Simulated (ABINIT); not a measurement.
```json
{"subject": "BN (F-43m): zero-point renormalisation of the gap", "lattice_ang": [[-1.7908, 0.0, 1.7908], [0.0, 1.7908, 1.7908], [-1.7908, 1.7908, 0.0]], "atoms": [["B", 0.0, 0.0, 0.0], ["N", 0.75, 0.75, 0.75]], "method": "DFT LDA, scalar-relativistic, plane waves, PseudoDojo norm-conserving pseudopotentials", "program": "ABINIT 10.8.3", "settings_of_one_run": "cutoff 36 Ha, 12×12×12 k-mesh, nonlocal form spherical harmonics, fixed occupations, tolvrs 1.00e-10, 4×4×4 q-mesh", "notes": "The program’s warnings: ASR/=0 not allowed with q/=0 => ASR reset to 0 locally \n. The base run prints -0.95 GPa, mostly the error of a finite basis; the relaxation, with a smoothed and higher cutoff, had brought the cell to rest. These are harmonic frequencies at zero temperature: anharmonic shifts and linewidths and thermal expansion are left out. The structure comes from a database and need not be the phase that is stable at ambient conditions.", "results": {"space_group_after_relaxation": "F-43m", "volume_per_atom": "5.74 Å³", "highest_optical_zone_centre_mode_no_lo_to_term": "1069 cm⁻¹", "highest_mode_moved_by_the_lo_to_term": "1301 cm⁻¹", "mean_high_frequency_dielectric_constant": "4.51", "largest_born_charge_in_size_third_of_the_trace": "1.88 e", "mean_static_dielectric_constant": "6.68", "q_mesh": "4×4×4", "lowest_mode_on_the_q_mesh_acoustic_ones_at_the_zone_centre_apart": "355.4 cm⁻¹", "zero_point_energy_per_atom": "161.1 meV", "heat_capacity_at_300_k": "7.83 J/(mol atoms K)", "vibrational_entropy_at_300_k": "3.26 J/(mol atoms K)", "kohn_sham_gap_on_the_mesh": "4.46 eV", "zero_point_shift_of_the_gap": "-349 meV", "shift_of_the_gap_at_300_k": "-359 meV", "imaginary_modes_on_the_q_mesh": "none"}}
```

Wall times in the study that this comes from, which may hold more runs than are used here (ABINIT, LDA, BN, 2 atoms), on shared hosts:

| run | k-mesh | cutoff | q-mesh | fine q-mesh | hardware | runs | wall time |
| --- | --- | --- | --- | --- | --- | --- | --- |
| single point | 8×8×8 | 36 Ha | – | – | 16 MPI ranks of Arm Neoverse V2 | 1 | 2 s |
| relax cell and atoms | 12×12×12 | 44 Ha | – | – | 16 MPI ranks of Arm Neoverse V2 | 1 | 3.7 s |
| single point | 12×12×12 | 36 Ha | – | – | 16 MPI ranks of Arm Neoverse V2 | 1 | 2.2 s |
| non-self-consistent bands | 12×12×12 | 36 Ha | – | – | 16 MPI ranks of Arm Neoverse V2 | 1 | 2.1 s |
| zone-centre linear response | 12×12×12 | 36 Ha | – | – | 16 MPI ranks of Arm Neoverse V2 | 1 | 32 s |
| phonons by linear response | 12×12×12 | 36 Ha | 4×4×4 | – | 16 MPI ranks of Arm Neoverse V2 | 1 | 5.1 min |
| phonon dispersion | 12×12×12 | 36 Ha | 4×4×4 | – | 1 thread of Arm Neoverse V2 | 1 | 0.69 s |
| phonon density of states | 12×12×12 | 36 Ha | 4×4×4 | – | 1 thread of Arm Neoverse V2 | 1 | 4.6 s |
| zone-centre analysis | 12×12×12 | 36 Ha | – | – | 1 thread of Arm Neoverse V2 | 1 | 0.51 s |
| non-self-consistent bands | 24×24×24 | 36 Ha | – | – | 16 MPI ranks of Arm Neoverse V2 | 1 | 6.8 s |
| band edges against temperature | 24×24×24 | 36 Ha | 4×4×4 | 4×4×4 | 16 MPI ranks of Arm Neoverse V2 | 1 | 2.4 s |
| band edges against temperature | 24×24×24 | 36 Ha | 4×4×4 | 12×12×12 | 16 MPI ranks of Arm Neoverse V2 | 1 | 6.6 s |
| band edges against temperature | 24×24×24 | 36 Ha | 4×4×4 | 24×24×24 | 16 MPI ranks of Arm Neoverse V2 | 2 | 21 s each |

Each time is that of one step. Some steps read the files of earlier runs, which need not all be listed here.

[Host names and launcher messages were left out of these logs when they were recorded.]

[Logs are printed without paths, hosts, clocks, repeated set-up lines and the standing remarks that a program may print on its own settings, such as how far it seeks lower states.]

[Hosts, paths, dates, database ids (printed as entryN), source tags and the programs' standing remarks are cut or masked in the printed files.]
